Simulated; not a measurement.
# Angle-resolved view of monolayer SiS2, part 2 of 2

How far below the vacuum do the levels of monolayer SiS2 lie, and where along the normal do they sit?

DFT, PBEsol, plane-wave PAW, default files, scalar-relativistic.

So far, ionisation potential, upper face (eV): step 2 (relaxation) 6.58.

## 3. Bands by layer (continued)

The broadened DOS, unweighted empty DOS by E, zero at the valence-band maximum; read off at these points:

```csv
E (eV),"broadened DOS, unweighted empty DOS (states/eV/cell)"
-0.95,0
-0.75,0
-0.45,0
-0.25,0
-0.05,0
0.25,0
0.45,0
0.65,0
0.95,0
1.15,0
1.35,0
1.65,0
1.85,0
2.05,0
2.35,4.3e-5
2.55,0.00137
2.85,0.0711
3.05,0.458
3.25,1.67
3.55,4.84
3.75,7.10
3.95,9.06
4.05,9.42
4.25,8.57
4.45,7.14
4.65,6.49
4.95,8.26
5.15,9.71
5.35,9.57
5.65,9.73
5.85,10.6
```

Recipe: projected DOS times atomic cross section and asymmetry factor (unpolarised light, 90° from the beam), occupied states only, Fermi edge at 300 K, a Lorentzian width of 0.2 eV growing by 0.03 eV per eV of binding energy, and a resolution of 0.35 eV. Each atom is damped by exp[−depth/(λ cos θ)], θ = 0° from the normal, λ from the universal curve. Curves are cut 10 eV under the photon energy, above any shell that the free atom's threshold puts out of reach, or at the lower edge of the window: 10.5 eV at 21.2 eV, 16 eV at 60 eV, 16 eV at 100 eV, 16 eV at 1486.7 eV and 16 eV at 5414.7 eV. Matrix elements of the solid and inelastic losses aren't modelled, nor non-dipole terms, which matter above 3 keV.

How the area divides among the shells (%):

```csv
shell,21.2 eV,60 eV,100 eV,1486.7 eV,5414.7 eV
S 3s,0.0,27.3,23.9,55.5,75.4
S 3p,97.4,56.4,63.1,32.4,12.2
Si 3s,0.8,6.2,4.7,9.4,11.5
Si 3p,1.8,10.2,8.3,2.7,0.9
```

Cross sections used, in Mb an electron:

```csv
shell,21.2 eV,60 eV,100 eV,1486.7 eV,5414.7 eV
S 3s,-,0.19,0.12,9.8e-4,4.3e-5
S 3p,1.1,0.18,0.13,2.5e-4,3.5e-6
Si 3s,0.13,0.15,0.076,5.3e-4,2.1e-5
Si 3p,0.15,0.13,0.070,8.8e-5,1.1e-6
```

Regions along c: top from 10.3 to 14.5 Å, middle from 8.4 to 9.6 Å. The top region's edge passes close to a layer, so the weights are only a guide.

States with weight above 0.08 nearest the zero at X of the zone, within the window kept, -6.2 to 7.0 eV (levels that the program groups as degenerate share a row):

```csv
E (eV),"weight, total","weight, top","weight, middle"
-3.77,2.00,0.51,0.33
-3.40,2.00,0.45,0.36
-2.73,2.00,0.53,0.37
-1.75,2.00,0.59,0.36
-1.44,2.00,0.59,0.25
-1.34,2.00,0.55,0.25
-0.71,2.00,0.52,0.23
-0.61,2.00,0.54,0.21
-0.20,2.00,0.58,0.19
3.99,2.00,0.53,0.60
```

States with weight above 0.08 nearest the zero at Γ of the zone, within the window kept, -6.2 to 7.0 eV (levels that the program groups as degenerate share a row):

```csv
E (eV),"weight, total","weight, top","weight, middle"
-1.62,1.00,0.26,0.14
-1.52,1.00,0.29,0.15
-1.46,1.00,0.31,0.16
-0.81,1.00,0.28,0.11
-0.75,1.00,0.27,0.15
-0.73,1.00,0.29,0.09
-0.32,1.00,0.28,0.11
-0.32,1.00,0.28,0.12
-0.27,1.00,0.27,0.10
-0.17,1.00,0.26,0.10
```

States with weight above 0.08 nearest the zero at Y of the zone, within the window kept, -6.2 to 7.0 eV (levels that the program groups as degenerate share a row):

```csv
E (eV),"weight, total","weight, top","weight, middle"
-3.65,2.00,0.41,0.46
-3.09,2.00,0.49,0.37
-2.36,2.00,0.50,0.38
-2.07,2.00,0.56,0.19
-1.58,2.00,0.60,0.32
-1.54,2.00,0.54,0.24
-0.65,2.00,0.57,0.26
-0.25,2.00,0.55,0.21
-0.20,2.00,0.57,0.15
3.33,2.00,0.41,0.48
```

States with weight above 0.08 nearest the zero at S of the zone, within the window kept, -6.2 to 7.0 eV (levels that the program groups as degenerate share a row):

```csv
E (eV),"weight, total","weight, top","weight, middle"
-3.62,2.00,0.43,0.45
-3.49,2.00,0.45,0.47
-2.30,2.00,0.51,0.28
-2.13,2.00,0.55,0.24
-1.81,2.00,0.61,0.25
-1.19,2.00,0.57,0.32
-0.77,2.00,0.57,0.20
-0.34,2.00,0.54,0.21
-0.01,2.00,0.56,0.18
4.00,2.00,0.50,0.36
```

The largest force component on a free atom is 0.027 eV/Å, so the atoms are at rest for these settings too.

## 4. Before relaxation

The unrelaxed cell shows how much of the result comes from relaxation.

The input, input.yaml:

```yaml
crystal:
  lattice:
    - [7.94685621, 0.0, 0.0]
    - [0.0, 5.879571175, 0.0]
    - [0.0, 0.0, 18.0191747658]
  atoms:
    - { symbol: S, position: [0.35356499, 0.65409549, 0.583776721] }
    - { symbol: S, position: [0.14643501, 0.15409549, 0.583776721] }
    - { symbol: S, position: [0.89677765, 0.689859403, 0.576555269] }
    - { symbol: S, position: [0.60322235, 0.189859403, 0.576555269] }
    - { symbol: Si, position: [0.13546906, 0.815891063, 0.540318677] }
    - { symbol: Si, position: [0.36453094, 0.315891063, 0.540318677] }
    - { symbol: Si, position: [0.63546906, 0.152711, 0.459681323] }
    - { symbol: Si, position: [0.86453094, 0.652711, 0.459681323] }
    - { symbol: S, position: [0.39677765, 0.27874266, 0.423444731] }
    - { symbol: S, position: [0.10322235, 0.77874266, 0.423444731] }
    - { symbol: S, position: [0.85356499, 0.314506573, 0.416223279] }
    - { symbol: S, position: [0.64643501, 0.814506573, 0.416223279] }
kpoints:
  mp_grid: { grid: [4, 6, 1] }
scf:
  occupations: { method: fermi_dirac, width: 0.02 }
  n_extra_bands: 17
hamiltonian:
  xc: pbesol
  pseudopotentials: { kind: paw }
output:
  forces: true
  write_potential: true
  volumetric_format: []
  efg: { contact_densities: true }
  dos:
    projected: true
    de: 0.05
    e_range: [-30, 12]
    method: { smearing: { sigma: 0.12, scheme: gaussian } }
  eigenstates:
    kpoints:
      - [0.5, 0.0, 0.0]
      - [0.4375, 0.0, 0.0]
      - [0.375, 0.0, 0.0]
      - [0.3125, 0.0, 0.0]
      - [0.25, 0.0, 0.0]
      - [0.1875, 0.0, 0.0]
      # [... 28 more points ...]
      - [0.5, 0.1, 0.0]
      - [0.5, 0.05, 0.0]
    e_range: [-8.0, 6.0]
    unfold:
      supercell_matrix: [[1, 0, 0], [0, 1, 0], [0, 0, 1]]
      layers:
        axis: 3
        edges: [0.194238, 0.428893, 0.466702, 0.533298, 0.571106, 0.805761]
```

On the command line:

```bash
$ dft run input.yaml --threads 4 --pin off --max-ram 12288MiB --backend cpu --events-out ev --progress --plain --runs-dir out
```

The job ended after 43 s (4 threads of AMD EPYC 7R43, shared host; peak memory 1.9 GiB).

Numbers from this step:

| Item | Value |
| --- | --- |
| free energy | -9573.0039 eV |
| Fermi energy | -1.710 eV |
| gap on the k-mesh | 3.364 eV |
| share of occupied states in no projected shell | 0.0163 of the occupied states in the window |
| ionisation potential, upper face | 6.579 eV |
| upper vacuum level less the lowest empty level (Kohn–Sham affinity) | 3.259 eV |
| ionisation potential, lower face | 6.579 eV |
| gap on the path | 3.320 eV |

A(k,E), total over k along the path and E. Zero: valence-band maximum.

Ten even steps from '_' (0.1 eV⁻¹) to '@' (9.1 eV⁻¹), each cell a mean:
```
********++**++++==++++**++++****++######++**++==------------====++****++**
======++++****####****++++==----------========++====------==**********====
**########******++****++**++++++++++++++**++====++**##++##++==------==****
------::::::::::::::----==++++++========++++--::__________..--==++++==----
====++******==========--::::::::::::::::::::--**####%%##**++==--==**++====
......::..::::--------==========----------========--..::--------::........
________________________________..::::::..________________________________
__________________________________________________________________________
__________________________________________________________________________
__________________________________________________________________________
__________________________________________________________________________
______________......____________........::--::::--------------::--::....__
%%####%%%%%%%%%%%%%%%%@@@@@@%%@@%%%%%%##********++====++++==++++******%%%%
====++========----------------::..........::--==++++++++++++==--==========
%%######**####**++++++++++**##**##%%**####++**==--------==**####@@%%@@%%%%
____..::::--==++++++****++++==++==++**********########****::..____________
--::--::....______________........::::....________________..--::--==------
====++==------::::--::----::::------====++++++++**++++++++++----------====
--::------==++++++++++========----::------------------------====----====--
------::::::::....::::::::::::::::..::::::::............::::..::----------
::::----------::::::..........____________________________..::::------::::
__________________......::....::::----------::::--------::::______________
```
Columns: k along the path (Å⁻¹) from 0 to 1.86; rows upwards: E (eV) from -6.01 to 6.9.

Peaks of A(k,E) at the labelled points: for each region the eleven nearest the zero at most, each over 6 % of that point's highest, and the highest may be left out; weight and spread sum the levels within three half widths or 0.3 eV, so near peaks share levels. Peaks of the spectral function, the first 40 of 132 rows:

```csv
point,weight on,E (eV),A (1/eV),weight near the peak,rms spread of levels (eV)
X,total,-3.79,12.9,2,0
X,total,-3.43,12.79,2,0
X,total,-2.71,12.92,2,0
X,total,-1.73,13.3,4,0.152
X,total,-1.43,15.5,4,0.054
X,total,-1.33,15.37,4,0.054
X,total,-0.69,16.42,4,0.042
X,total,-0.63,16.48,4,0.042
X,total,-0.21,12.83,2,0
X,total,4.01,12.83,2,0
X,total,4.39,12.91,2,0
X,top,-3.79,3.336,0.519,0
X,top,-3.43,2.942,0.458,0
X,top,-2.71,3.454,0.535,0
X,top,-1.73,3.899,1.185,0.152
X,top,-1.43,4.583,1.156,0.054
X,top,-1.33,4.335,1.156,0.054
X,top,-0.69,4.339,1.067,0.042
X,top,-0.63,4.456,1.067,0.042
X,top,-0.21,3.752,0.586,0
X,top,4.01,3.363,0.525,0
X,top,4.39,3.205,0.496,0
X,middle,-3.79,2.121,0.328,0
X,middle,-3.43,2.325,0.364,0
X,middle,-2.71,2.356,0.365,0
X,middle,-1.73,2.358,0.63,0.15
X,middle,-1.43,2.051,0.49,0.054
X,middle,-1.33,1.771,0.49,0.054
X,middle,-0.69,1.899,0.449,0.042
X,middle,-0.63,1.795,0.449,0.042
X,middle,-0.21,1.205,0.186,0
X,middle,4.01,3.807,0.598,0
X,middle,4.39,2.599,0.399,0
Γ,total,-3.85,7.184,2,0.107
Γ,total,-3.63,7.346,3,0.154
Γ,total,-3.47,7.119,2,0.082
Γ,total,-2.33,6.968,1,0
Γ,total,-2.01,16.88,3,0.02
Γ,total,-1.61,8.252,3,0.075
Γ,total,-1.49,10.25,3,0.075
```

From the valence-band maximum. The planar mean, electrostatic potential by z:

```csv
z (Å),"planar mean, electrostatic potential (eV)"
0.0,6.58
0.5,6.58
1.0,6.58
1.5,6.58
2.0,6.58
2.5,6.58
3.0,6.58
3.5,6.58
4.0,6.58
4.5,6.58
5.0,6.57
5.5,6.52
6.0,6.29
6.5,5.15
7.0,0.129
7.5,-4.74
8.0,-6.14
8.5,-1.91
9.0,0.632
9.5,-1.76
10.0,-6.06
10.5,-4.85
11.0,-0.142
11.5,5.04
12.0,6.27
12.5,6.52
13.0,6.57
13.5,6.58
14.0,6.58
14.5,6.58
15.0,6.58
15.5,6.58
16.0,6.58
16.5,6.58
17.0,6.58
17.5,6.58
```

Levels are drawn here with a half width of 0.05 eV, so heights of A(k,E) don't compare between steps with other widths.

Side by side:

```csv
quantity,this run,base run,difference
"ionisation potential, upper face (eV)",6.5794,6.5672,0.0122
upper vacuum level less the lowest empty level (Kohn–Sham affinity) (eV),3.2594,3.2742,-0.0148
gap on the path (eV),3.3200,3.293,0.0270
gap on the k-mesh (eV),3.3635,3.3309,0.0326
```

The two runs differ clearly in the gap on the k-mesh: 3.36 eV against 3.33 eV.

## 5. Summary of results

| Property | Result |
| --- | --- |
| ionisation potential | 6.57 eV |
| electron affinity (Kohn–Sham) | 3.27 eV |

What this shows: The valence top of monolayer SiS2 lies 6.57 eV below the vacuum and the lowest empty level 3.27 eV. At 21.2 eV the valence spectrum has its highest listed peaks within 10.1 eV at 0.4 eV (S 3p), 1.6 eV (S 3p) and 3.6 eV (S 3p). At 1486.7 eV the valence spectrum has its highest listed peaks within 13 eV at 0.4 eV (S 3p), 1.6 eV (S 3p), 4.2 eV (S 3p), 5.4 eV (S 3s) and 11.7 eV (S 3s). The shell named is the one with most of the intensity, cross sections included, not always the one with most states there. In the main run, from 1486.7 eV towards hard X-rays the S 3s share grows by 20 points, as its cross section falls more slowly with photon energy than those of the shells it gains on. With the starting positions, the ionisation potential stays within 0.02 eV. The structure comes from a computed Materials Project entry, not from a measurement. The in-plane lattice is the parent's, not this functional's own, and band edges are sensitive to such strain. Where the k-mesh misses a band edge that the path finds, ionisation potential and affinity are moved to the path's edges (steps: bands and before relaxation). The affinity uses the Kohn–Sham gap, which is too small, so the true affinity is lower and the true ionisation potential usually higher.

[Logs are printed without paths, hosts, clocks, repeated set-up lines and the standing remarks that a program may print on its own settings, such as how far it seeks lower states.]

[Hosts, paths, dates, database ids (printed as entryN), source tags and the programs' standing remarks are cut or masked in the printed files.]

[Maps of the electrostatic potential energy from the program leave out the sawtooth potential of an applied field or a dipole correction, so their vacuum need not be flat; work functions include it.]
